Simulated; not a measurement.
# Ca_B (0) in a 54-atom cell of BP (F-43m)

How does the lattice of BP (F-43m) respond to Ca_B at charge 0, and which states lie at the filling edge? The model is a cell of 54 host atoms with 1 B taken out and 1 Ca put in.

Method: plane-wave PAW DFT, r2SCAN; relaxation and single points of a defect supercell.

### 1. Starting point

The cell holds 54 atoms: 26 B, 27 P and 1 Ca. Cell: a = 9.623 Å, b = 9.623 Å, c = 9.623 Å, α = 60.0°, β = 60.0°, γ = 60.0°. It derives from BP (space group F-43m). Nearest the centre at fractional (0.667, 0.333, 0.667): Ca47 at 0.00 Å, P22 at 1.96 Å, P40 at 1.96 Å, P24 at 1.96 Å, P28 at 1.96 Å, B41 at 3.21 Å, B35 at 3.21 Å, B29 at 3.21 Å.

The host's dielectric constants go in as inputs: 9.31 for the electrons alone, 9.42 with the ions, computed on the host (DFPT, PBEsol, on the r2SCAN cell), and a cell off the functional's own equilibrium shifts the ionic part.

The cell's shortest repeat is 9.6 Å.

The run is spin-polarised, with the moment locked to 1 μB.

### 2. Geometry, r2SCAN

Random displacements of about 0.05 Å break the site symmetry at the start, so that the relaxation can reach a distorted minimum if there is one. Forces are taken on a 2×2×2 shifted mesh. The electron count is odd, so at least one spin is unpaired; this run locks the moment at 1 μB.

q0_M1.relax/input.yaml reads:

```yaml
crystal:
  lattice:
    - [0.0, 6.80455623, 6.80455623]
    - [6.80455623, 0.0, 6.80455623]
    - [6.80455623, 6.80455623, 0.0]
  atoms:
    - { symbol: B, position: [0.0, 0.0, 0.0] }
    - { symbol: P, position: [0.25, 0.25, 0.25] }
    - { symbol: B, position: [0.0, 0.0, 0.33333333] }
    - { symbol: P, position: [0.25, 0.25, 0.58333333] }
    - { symbol: B, position: [0.0, 0.0, 0.66666667] }
    - { symbol: P, position: [0.25, 0.25, 0.91666667] }
    - { symbol: B, position: [0.0, 0.33333333, 0.0] }
    - { symbol: P, position: [0.25, 0.58333333, 0.25] }
    - { symbol: B, position: [0.0, 0.33333333, 0.33333333] }
    - { symbol: P, position: [0.25, 0.58333333, 0.58333333] }
    - { symbol: B, position: [0.0, 0.33333333, 0.66666667] }
    - { symbol: P, position: [0.25, 0.58333333, 0.91666667] }
    - { symbol: B, position: [0.0, 0.66666667, 0.0] }
    - { symbol: P, position: [0.25, 0.91666667, 0.25] }
    - { symbol: B, position: [0.0, 0.66666667, 0.33333333] }
    - { symbol: P, position: [0.25, 0.91666667, 0.58333333] }
    - { symbol: B, position: [0.0, 0.66666667, 0.66666667] }
    - { symbol: P, position: [0.25, 0.91666667, 0.91666667] }
    - { symbol: B, position: [0.33333333, 0.0, 0.0] }
    - { symbol: P, position: [0.58333333, 0.25, 0.25] }
    - { symbol: B, position: [0.33333333, 0.0, 0.33333333] }
    - { symbol: P, position: [0.58333333, 0.25, 0.58333333] }
    - { symbol: B, position: [0.33333333, 0.0, 0.66666667] }
    - { symbol: P, position: [0.58333333, 0.25, 0.91666667] }
    - { symbol: B, position: [0.33333333, 0.33333333, 0.0] }
    - { symbol: P, position: [0.58333333, 0.58333333, 0.25] }
    - { symbol: B, position: [0.33333333, 0.33333333, 0.33333333] }
    - { symbol: P, position: [0.58333333, 0.58333333, 0.58333333] }
    - { symbol: B, position: [0.33333333, 0.33333333, 0.66666667] }
    - { symbol: P, position: [0.58333333, 0.58333333, 0.91666667] }
    - { symbol: B, position: [0.33333333, 0.66666667, 0.0] }
    - { symbol: P, position: [0.58333333, 0.91666667, 0.25] }
    - { symbol: B, position: [0.33333333, 0.66666667, 0.33333333] }
    - { symbol: P, position: [0.58333333, 0.91666667, 0.58333333] }
    - { symbol: B, position: [0.33333333, 0.66666667, 0.66666667] }
    - { symbol: P, position: [0.58333333, 0.91666667, 0.91666667] }
    - { symbol: B, position: [0.66666667, 0.0, 0.0] }
    - { symbol: P, position: [0.91666667, 0.25, 0.25] }
    - { symbol: B, position: [0.66666667, 0.0, 0.33333333] }
    - { symbol: P, position: [0.91666667, 0.25, 0.58333333] }
    - { symbol: B, position: [0.66666667, 0.0, 0.66666667] }
    - { symbol: P, position: [0.91666667, 0.25, 0.91666667] }
    - { symbol: B, position: [0.66666667, 0.33333333, 0.0] }
    - { symbol: P, position: [0.91666667, 0.58333333, 0.25] }
    - { symbol: B, position: [0.66666667, 0.33333333, 0.33333333] }
    - { symbol: P, position: [0.91666667, 0.58333333, 0.58333333] }
    - { symbol: Ca, position: [0.66666667, 0.33333333, 0.66666667] }
    - { symbol: P, position: [0.91666667, 0.58333333, 0.91666667] }
    - { symbol: B, position: [0.66666667, 0.66666667, 0.0] }
    - { symbol: P, position: [0.91666667, 0.91666667, 0.25] }
    - { symbol: B, position: [0.66666667, 0.66666667, 0.33333333] }
    - { symbol: P, position: [0.91666667, 0.91666667, 0.58333333] }
    - { symbol: B, position: [0.66666667, 0.66666667, 0.66666667] }
    - { symbol: P, position: [0.91666667, 0.91666667, 0.91666667] }
  host:
    repeats: [3, 3, 3]
    atoms:
      - { symbol: B, position: [0.0, 0.0, 0.0] }
      - { symbol: P, position: [0.75, 0.75, 0.75] }
basis:
  ecutwfc: 500
  xc_grid: 2
hamiltonian:
  xc: r2scan
  pseudopotentials: { kind: paw, paw: { folder: soft_1 } }
kpoints:
  mp_grid: { grid: [2, 2, 2], shift: [0.5, 0.5, 0.5] }
magnetization:
  spin_polarized: true
  initial_magnetization: 1
  spin_locking: { lock_magnetization: hard }
scf:
  occupations: { method: fixed }
  max_iter: 100
output:
  forces: true
  charged_corrections:
    epsilon: 9.31
    static_epsilon: 9.42
    defect_position: [0.666667, 0.333333, 0.666667]
relax:
  f_tol: 0.02
  max_steps: 80
  random_displacement: { amplitude: 0.05, seed: 8348 }
checkpoint:
  write: "../q0_M1.relax.run"
  compress: false
  write_wavefunctions: true
  write_every: 100000
```

Command:

```sh
$ dft run input.yaml --threads 4 --pin off --max-ram 7536MiB --backend cpu --events-out ev --progress --plain --runs-dir out
```

Numbers of over 12 decimals in the logs are rounded to 6 here.

The program printed:

```text
[... repeated set-up lines and file paths are left out, and long positions are rounded to six places ...]
Warning: This run holds its total moment fixed (magnetization.spin_locking.lock_magnetization: hard) and mixes its density by anderson or broyden (scf.mixing.algorithm, typed or taken by auto). [...]
Engine: dft, aarch64-unknown-linux-gnu
Pseudopotentials: kind: paw
Pseudopotential: B, paw, valence charge 3, recommended cutoff 500 eV (meta_gga), soft_1/B.paw
Pseudopotential: P, paw, valence charge 5, recommended cutoff 500 eV (meta_gga), soft_1/P.paw
Pseudopotential: Ca, paw, valence charge 10, recommended cutoff 500 eV (meta_gga), soft_1/Ca.paw
Functional definition: r2SCAN
  parameter k0 = 0.174
  parameter k1 = 0.065
  parameter a1 = 4.9479
  exchange = r2scan_x(k0 = k0, k1 = k1, a1 = a1)
  correlation = r2scan_c
Crystal: 54 atoms, lattice volume = 630.129 Å³
Basis set: ecut = 500 eV, 16049 PW (Γ), exchange–correlation on 144×144×144 points (8 copies of the dense FFT grid, shifted against one another)
Bands: 166, of which v1, the nominal top of the filled ones, is band 112 counted from 1 (111 counted from 0)
Symmetry: 1 space group operations
k-points: 4 of 8 (time reversal used)
Non-local potential: B, projectors of the file, l = 0: 2, l = 1: 2, l = 2: 1
Non-local potential: P, projectors of the file, l = 0: 2, l = 1: 2, l = 2: 1
Non-local potential: Ca, projectors of the file, l = 0: 3, l = 1: 2, l = 2: 2
PAW form: soft (Blöchl's): semilocal exchange-correlation on the pseudo side does not see the compensation charge
PAW frozen core: B, regenerated for the run's functional (the file was generated under x = pbe(κ = 0.804, μ = 0.219515), c = pbe(β = 0.066725))
PAW frozen core: P, regenerated for the run's functional (the file was generated under x = pbe(κ = 0.804, μ = 0.219515), c = pbe(β = 0.066725))
PAW frozen core: Ca, regenerated for the run's functional (the file was generated under x = pbe(κ = 0.804, μ = 0.219515), c = pbe(β = 0.066725))
PAW one-centre angular grid: B, 302 points (default); XC on 223 of its mesh's 2233 points in the sphere
PAW one-centre angular grid: P, 302 points (default); XC on 160 Gauss nodes
PAW one-centre angular grid: Ca, 302 points (default); XC on 160 Gauss nodes
Initial density: superposition of atomic densities (chi_scale 0.1, normalization cell, long waves kept (reshape's long-wave potential 0.13 eV rms))
Starting moments: Σ|m| = 1 μB on 54 of 54 sites
Initial wavefunctions: pseudopotential atomic-orbital guess
Functional: x = r2scan, c = r2scan; τ floored in thin density (d = 2e-4 eV/Å³)
SCF iter   1: F=—  HF=-26421.748556 eV  |F-HF|=—  |Δ(HF+E_count)|=         —  Δρ=5.58e-2 (↑5.58e-2 ↓5.37e-2)  dr2=2.20e2  dr2_τ=2.29e0  dr2_m=1.44e-2  M=1.000 μB ∫|m|=1.000 μB  β_m=1.20  ethr=3.10e-3  ⟨swp⟩=6.5  Hψ=5986  notcnv=0  defer=416
preconditioner: auto → Resta (q_TF=auto, 2.295 Å⁻¹)  ε∞=4.6  [insulator: Δε(μ)=0.036 eV  Ē_g=11.434 eV  n_scr=136 (ndim 8)  ℏωp=21.7 eV  f_vac=0.000  ε∞_Penn≈4.6]
spin=Collinear: Resta preconditioning applied to the charge; magnetization (m = ρ↑ − ρ↓) channel mixes plain (no charge-response kernel on spin).
SCF iter   2: F=—  HF=-26398.788881 eV  |F-HF|=—  |Δ(HF+E_count)|=    2.30e1  Δρ=3.04e-2 (↑3.04e-2 ↓3.01e-2)  dr2=2.31e1  dr2_τ=7.66e-1  dr2_m=3.03e-2  M=1.000 μB ∫|m|=1.047 μB  β_m=1.20  ethr=3.10e-3  ⟨swp⟩=5.9  Hψ=2978  notcnv=0  defer=416  κ⁻¹=1.0e0(r=1)
SCF iter   3: F=—  HF=-26397.790108 eV  |F-HF|=—  |Δ(HF+E_count)|=   9.99e-1  Δρ=2.13e-2 (↑2.12e-2 ↓2.13e-2)  dr2=1.11e1  dr2_τ=2.98e-2  dr2_m=2.10e-3  M=1.000 μB ∫|m|=1.078 μB  β_m=1.20  ethr=3.10e-3  ⟨swp⟩=3.2  Hψ=2238  notcnv=0  defer=415  κ⁻¹=1.8e-2(r=2)
SCF iter   4: F=—  HF=-26396.377765 eV  |F-HF|=—  |Δ(HF+E_count)|=    1.41e0  Δρ=7.20e-3 (↑7.16e-3 ↓7.20e-3)  dr2=1.25e0  dr2_τ=4.69e-3  dr2_m=2.19e-3  M=1.000 μB ∫|m|=1.155 μB  β_m=1.20  ethr=3.10e-3  ⟨swp⟩=3.1  Hψ=1846  notcnv=0  defer=415  κ⁻¹=3.1e-3(r=3)
SCF iter   5: F=—  HF=-26396.374344 eV  |F-HF|=—  |Δ(HF+E_count)|=   3.42e-3  Δρ=3.41e-3 (↑3.41e-3 ↓3.39e-3)  dr2=3.24e-1  dr2_τ=7.78e-4  dr2_m=5.93e-4  M=1.000 μB ∫|m|=1.122 μB  β_m=1.20  ethr=5.62e-4  ⟨swp⟩=3.1  Hψ=1767  notcnv=0  defer=420  κ⁻¹=4.1e-4(r=4)
SCF iter   6: F=—  HF=-26396.364877 eV  |F-HF|=—  |Δ(HF+E_count)|=   9.47e-3  Δρ=9.42e-4 (↑9.42e-4 ↓8.93e-4)  dr2=1.96e-2  dr2_τ=2.76e-4  dr2_m=5.20e-4  M=1.000 μB ∫|m|=1.083 μB  β_m=1.20  ethr=1.45e-4  ⟨swp⟩=3.2  Hψ=1875  notcnv=0  defer=420  κ⁻¹=4.3e-5(r=5)
SCF iter   7: F=—  HF=-26396.369502 eV  |F-HF|=—  |Δ(HF+E_count)|=   4.63e-3  Δρ=5.97e-4 (↑5.97e-4 ↓5.71e-4)  dr2=4.68e-3  dr2_τ=1.18e-4  dr2_m=1.10e-4  M=1.000 μB ∫|m|=1.095 μB  β_m=1.20  ethr=8.78e-6  ⟨swp⟩=3.1  Hψ=1679  notcnv=0  defer=420  κ⁻¹=1.6e-5(r=6)
SCF iter   8: F=—  HF=-26396.371039 eV  |F-HF|=—  |Δ(HF+E_count)|=   1.54e-3  Δρ=3.58e-4 (↑3.56e-4 ↓3.58e-4)  dr2=1.86e-3  dr2_τ=4.52e-5  dr2_m=1.49e-5  M=1.000 μB ∫|m|=1.098 μB  β_m=1.20  ethr=2.10e-6  ⟨swp⟩=2.0  Hψ=2042  notcnv=0  defer=420  κ⁻¹=2.6e-6(r=7)
SCF iter   9: F=—  HF=-26396.371884 eV  |F-HF|=—  |Δ(HF+E_count)|=   8.45e-4  Δρ=1.43e-4 (↑1.34e-4 ↓1.43e-4)  dr2=2.61e-4  dr2_τ=6.18e-6  dr2_m=9.44e-6  M=1.000 μB ∫|m|=1.099 μB  β_m=1.20  ethr=8.34e-7  ⟨swp⟩=2.9  Hψ=1883  notcnv=0  defer=420  κ⁻¹=5.4e-7(r=8)
SCF iter  10: F=—  HF=-26396.372057 eV  |F-HF|=—  |Δ(HF+E_count)|=   1.74e-4  Δρ=6.47e-5 (↑5.98e-5 ↓6.47e-5)  dr2=7.87e-5  dr2_τ=8.10e-7  dr2_m=3.53e-6  M=1.000 μB ∫|m|=1.100 μB  β_m=1.20  ethr=1.17e-7  ⟨swp⟩=2.6  Hψ=1857  notcnv=0  defer=420  κ⁻¹=3.1e-6(r=8)
SCF iter  11: F=—  HF=-26396.372077 eV  |F-HF|=—  |Δ(HF+E_count)|=   1.95e-5  Δρ=2.96e-5 (↑2.96e-5 ↓2.70e-5)  dr2=1.61e-5  dr2_τ=1.37e-7  dr2_m=5.65e-7  M=1.000 μB ∫|m|=1.100 μB  β_m=1.20  ethr=3.53e-8  ⟨swp⟩=3.0  Hψ=1868  notcnv=0  defer=420  κ⁻¹=1.4e-6(r=8)
SCF iter  12: F=—  HF=-26396.372082 eV  |F-HF|=—  |Δ(HF+E_count)|=   5.24e-6  Δρ=1.36e-5 (↑1.12e-5 ↓1.36e-5)  dr2=3.57e-6  dr2_τ=3.62e-8  dr2_m=1.67e-7  M=1.000 μB ∫|m|=1.099 μB  β_m=1.20  ethr=4.48e-9  ⟨swp⟩=5.0  Hψ=3595  notcnv=0  κ⁻¹=3.1e-6(r=8)
SCF iter  13: F=—  HF=-26396.372083 eV  |F-HF|=—  |Δ(HF+E_count)|=   5.77e-7  Δρ=8.15e-6 (↑5.99e-6 ↓8.15e-6)  dr2=1.33e-6  dr2_τ=1.53e-8  dr2_m=3.76e-8  M=1.000 μB ∫|m|=1.099 μB  β_m=1.20  ethr=1.60e-9  ⟨swp⟩=4.5  Hψ=3294  notcnv=0  κ⁻¹=1.4e-6(r=8)
SCF iter  14: F=-26396.372082 eV  HF=-26396.372082 eV  |F-HF|=8.50e-8  |Δ(HF+E_count)|=   1.74e-7  Δρ=3.59e-6 (↑3.59e-6 ↓3.47e-6)  dr2=2.47e-7  dr2_τ=5.87e-9  dr2_m=2.09e-8  M=1.000 μB ∫|m|=1.099 μB  ethr=5.95e-10  ⟨swp⟩=4.4  Hψ=3214  notcnv=0
SCF 1 converged in 14 iterations: F = -26396.372082 eV  dr2 = 2.47e-7
[...]
SCF iter   2: F=—  HF=-26409.430684 eV  |F-HF|=—  |Δ(HF+E_count)|=   5.94e-3  Δρ=2.47e-4 (↑2.47e-4 ↓2.46e-4)  dr2=1.79e-3  dr2_τ=9.38e-6  dr2_m=4.46e-6  M=1.000 μB ∫|m|=1.144 μB  β_m=1.20  ethr=1.76e-6  ⟨swp⟩=2.0  Hψ=2300  notcnv=0  defer=420  κ⁻¹=1.0e0(r=1)
SCF iter   3: F=—  HF=-26409.430488 eV  |F-HF|=—  |Δ(HF+E_count)|=   1.96e-4  Δρ=1.28e-4 (↑1.27e-4 ↓1.28e-4)  dr2=2.73e-4  dr2_τ=2.32e-6  dr2_m=1.88e-6  M=1.000 μB ∫|m|=1.144 μB  β_m=1.20  ethr=8.02e-7  ⟨swp⟩=2.0  Hψ=1836  notcnv=0  defer=420  κ⁻¹=1.9e-1(r=2)
SCF iter   4: F=—  HF=-26409.430529 eV  |F-HF|=—  |Δ(HF+E_count)|=   4.12e-5  Δρ=7.65e-5 (↑6.95e-5 ↓7.65e-5)  dr2=9.29e-5  dr2_τ=6.63e-7  dr2_m=8.48e-7  M=1.000 μB ∫|m|=1.144 μB  β_m=1.20  ethr=1.22e-7  ⟨swp⟩=2.1  Hψ=1837  notcnv=0  defer=420  κ⁻¹=3.2e-3(r=3)
SCF iter   5: F=—  HF=-26409.430339 eV  |F-HF|=—  |Δ(HF+E_count)|=   1.91e-4  Δρ=2.62e-5 (↑2.62e-5 ↓2.00e-5)  dr2=6.33e-6  dr2_τ=1.07e-7  dr2_m=9.54e-7  M=1.000 μB ∫|m|=1.144 μB  β_m=1.20  ethr=4.17e-8  ⟨swp⟩=2.9  Hψ=1869  notcnv=0  defer=420  κ⁻¹=7.6e-4(r=4)
SCF iter   6: F=—  HF=-26409.430345 eV  |F-HF|=—  |Δ(HF+E_count)|=   6.25e-6  Δρ=1.05e-5 (↑1.02e-5 ↓1.05e-5)  dr2=2.30e-6  dr2_τ=2.78e-8  dr2_m=1.76e-7  M=1.000 μB ∫|m|=1.144 μB  β_m=1.20  ethr=2.84e-9  ⟨swp⟩=3.0  Hψ=1883  notcnv=0  defer=420  κ⁻¹=3.4e-4(r=5)
SCF iter   7: F=—  HF=-26409.430346 eV  |F-HF|=—  |Δ(HF+E_count)|=   9.39e-7  Δρ=6.37e-6 (↑6.14e-6 ↓6.37e-6)  dr2=8.22e-7  dr2_τ=8.07e-9  dr2_m=8.39e-9  M=1.000 μB ∫|m|=1.144 μB  β_m=1.20  ethr=1.03e-9  ⟨swp⟩=2.6  Hψ=1862  notcnv=0  defer=420  κ⁻¹=4.7e-5(r=6)
SCF iter   8: F=—  HF=-26409.430346 eV  |F-HF|=—  |Δ(HF+E_count)|=   2.78e-7  Δρ=2.42e-6 (↑2.34e-6 ↓2.42e-6)  dr2=9.52e-8  dr2_τ=1.25e-9  dr2_m=4.54e-9  M=1.000 μB ∫|m|=1.144 μB  β_m=1.20  ethr=4.48e-11  ⟨swp⟩=3.4  Hψ=4540  notcnv=0  κ⁻¹=8.7e-6(r=7)
SCF iter   9: F=—  HF=-26409.430346 eV  |F-HF|=—  |Δ(HF+E_count)|=   4.82e-8  Δρ=1.27e-6 (↑1.24e-6 ↓1.27e-6)  dr2=2.35e-8  dr2_τ=3.16e-10  dr2_m=4.94e-10  M=1.000 μB ∫|m|=1.144 μB  β_m=1.20  ethr=4.27e-11  ⟨swp⟩=4.6  Hψ=3512  notcnv=0  κ⁻¹=1.7e-6(r=8)
SCF iter  10: F=-26409.430346 eV  HF=-26409.430346 eV  |F-HF|=1.83e-9  |Δ(HF+E_count)|=   1.48e-8  Δρ=4.44e-7 (↑4.42e-7 ↓4.44e-7)  dr2=2.57e-9  dr2_τ=4.40e-11  dr2_m=1.21e-10  M=1.000 μB ∫|m|=1.144 μB  ethr=1.05e-11  ⟨swp⟩=4.8  Hψ=3246  notcnv=0
SCF 12 converged in 10 iterations: F = -26409.430346 eV  dr2 = 2.57e-9
relax step  12: F+E_penalty+E_count = -26409.43034619 eV  Δ(F+E_penalty+E_count) = -1.418e-4 eV  max|allowed force component| = 1.947e-2 eV/Å  Δτ_max = 0.0186 Å  (10 SCF iters, accepted)
NSCF: frozen V_eff on 4 k-points
the band table was solved once a step of the walk had ended and its energy, with any forces and stress, was formed, with the checks that follow a solve (7914 applications of the Hamiltonian). They found nothing against the state; [...]
iter 1 solved again at ethr=1.15e-12 eV; its pass at ethr=3.10e-3 eV (dr2=2.56e-9 eV) is discarded
SCF iter   1: F=—  HF=-26409.430346 eV  |F-HF|=—  |Δ(HF+E_count)|=         —  Δρ=4.44e-7 (↑4.42e-7 ↓4.44e-7)  dr2=2.56e-9  dr2_τ=4.39e-11  dr2_m=1.20e-10  M=1.000 μB ∫|m|=1.144 μB  β_m=1.20  ethr=1.15e-12  ⟨swp⟩=3.0  Hψ=4805  notcnv=0
SCF iter   2: F=-26409.430346 eV  HF=-26409.430346 eV  |F-HF|=1.02e-9  |Δ(HF+E_count)|=   1.34e-9  Δρ=3.15e-7 (↑3.15e-7 ↓3.13e-7)  dr2=1.39e-9  dr2_τ=1.82e-11  dr2_m=9.19e-12  M=1.000 μB ∫|m|=1.144 μB  ethr=1.15e-12  ⟨swp⟩=3.0  Hψ=2273  notcnv=0
SCF 13 converged in 2 iterations: F = -26409.430346 eV  dr2 = 1.39e-9
NSCF: frozen V_eff on 4 k-points
the band table was solved once a step of the walk had ended and its energy, with any forces and stress, was formed, with the checks that follow a solve (4939 applications of the Hamiltonian). They found nothing against the state; [...]
SCF converged after 2 iterations
Stability not checked: this state was not tested for a lower state beside it, because the mixer in use, unlike msr1, does not test its closes by its own steps (another_mixer; see scf.mixing.algorithm and scf.lower_state_search)
Magnetization: 1.0000 μB (112.0000 up, 111.0000 down)
Absolute magnetization: 1.1491 μB (∫|ρ↑−ρ↓|, with the PAW one-centre terms)
Spin contamination: 0.0083 ħ² per cell (⟨S²⟩ above its minimum at these occupations)
Per-site moments (μB) at R_I (Å): [(0.00134466, 0.809269), (0.00780317, 0.792215), (0.00156554, 0.809301), [... 51 left out ...]
Free energy (F): -26409.430346 eV
Harris-Foulkes:  -26409.430346 eV  (|F-HF|=1.02e-9)
Internal energy: -26409.430346 eV  (E = F + TS)
E sigma→0 (E₀):  -26409.430346 eV
Fermi energy:    9.969355 (↑ 9.969355, ↓ 9.928175) eV
--- Per-component energies (eV) ---
  E_band       = 445.581016
  E_kinetic    = 3497.411338
  E_local      = -2339.815076  (includes V_loc(G=0)·N_el)
  E_nonlocal   = 1136.231513
  E_hartree    = 725.247985
  E_xc         = -2846.370821
  E_vxc        = -3096.468061  (∫ρ·V_xc dr)
  E_paw        = -18225.426939  (= ΣΔE_a)
  E_vpaw       = -345.293913  (= ΣTr[D̂ρ^β])
  E_aug_tail   = 0.000003  (compensation charges beyond the density's cutoff)
  E_vtau       = 143.019228  (kinetic-family band-sum trace: ∫τ·v_τ [+ j·A + Jᵃ·Aᵃ] dr)
  E_ewald      = -8353.555445
  E_core_change = -3.152904  (= ΣΔE_core)
  E_smearing   = -0.000000  (= −TS)
  E_closure    = -0.000000  (closes the sum)
  Σ components = -26409.430346   (vs F -26409.430346, Δ=0.00e0)
--- Forces (eV/Å), atoms counted from 1 ---
  atom   1  B      0.00163203     0.00282660     0.00219129
  atom   2  P      0.00942993    -0.00147447    -0.00711251
  [... 19 atoms left out ...]
  atom  22  P     -0.01560152    -0.01335919    -0.00567463
  [... 1 atom left out ...]
  atom  24  P     -0.00696913    -0.00117595     0.01935788
  atom  25  B      0.00375484    -0.00264865    -0.00203902
  [... 2 atoms left out ...]
  atom  28  P      0.00192088    -0.00201868     0.00174935
  atom  29  B     -0.00176314    -0.01095348    -0.01209452
  [... 5 atoms left out ...]
  atom  35  B      0.00467213    -0.00264491     0.00246367
  [... 4 atoms left out ...]
  atom  40  P     -0.00235486    -0.00380418     0.00236438
  atom  41  B     -0.00749373    -0.00376766    -0.00778138
  [... 3 atoms left out ...]
  atom  45  B     -0.00501984    -0.00362715    -0.00171356
  [... 1 atom left out ...]
  atom  47  Ca     0.00682787    -0.00245446    -0.01005058
  [... 7 atoms left out ...]
  max |Σ_I F_I| component: 6.16e-3 eV/Å
--- Band table (eV; the first three rows and the last of 8) ---
  k-point 0 ↑: bands = ["-31.4177", "-12.0836", "-11.7646", "-11.7547", [... 158 left out ...] "16.0853", "16.1928", "16.2614", "16.4653"]
  k-point 1 ↑: bands = ["-31.4177", "-12.0837", "-11.7647", "-11.7547", [... 158 left out ...] "15.7807", "15.8385", "15.9415", "15.9739"]
  [... further k-points left out ...]
--- Relaxed structure (12 steps of the walk, 12 accepted, 0 SCFs on fresh bases) ---
  F+E_penalty+E_count = -26409.43034619 eV   max|allowed force component| = 1.947e-2 eV/Å
  atoms:
    - { symbol: B, position: [0.001849, 0.002894, -0.001899] }
    - { symbol: P, position: [0.245373, 0.253038, 0.252082] }
    [... 19 atoms left out ...]
    - { symbol: P, position: [0.556060, 0.223250, 0.533648] }
    [... 1 atom left out ...]
    - { symbol: P, position: [0.559169, 0.226434, 1.011780] }
    - { symbol: B, position: [0.329568, 0.336961, 0.004695] }
    [... 2 atoms left out ...]
    - { symbol: P, position: [0.581775, 0.593412, 0.578727] }
    - { symbol: B, position: [0.328596, 0.336854, 0.661629] }
    [... 5 atoms left out ...]
    - { symbol: B, position: [0.335157, 0.671235, 0.663185] }
    [... 4 atoms left out ...]
    - { symbol: P, position: [0.927110, 0.249082, 0.578245] }
    - { symbol: B, position: [0.669587, -0.004449, 0.661608] }
    [... 3 atoms left out ...]
    - { symbol: B, position: [0.676628, 0.343742, 0.318252] }
    [... 1 atom left out ...]
    - { symbol: Ca, position: [0.610912, 0.276012, 0.719719] }
    [... 7 atoms left out ...]
```

Elapsed: 15 min, on 4 threads of Arm Neoverse V1, shared host; peak memory 3.6 GiB; 60 min of CPU time.

(Part 1 of 2 ends here.)

[Logs are printed without paths, hosts, clocks, repeated set-up lines and the standing remarks that a program may print on its own settings, such as how far it seeks lower states.]

[Hosts, paths, dates, database ids (printed as entryN), source tags and the programs' standing remarks are cut or masked in the printed files.]

[A defect's name tells the site on which it was built; relaxed atoms can leave that site.]

[For some hosts the program warned that the k-mesh of the response run may be too coarse for force constants and the static dielectric constant; such warnings are not shown here.]
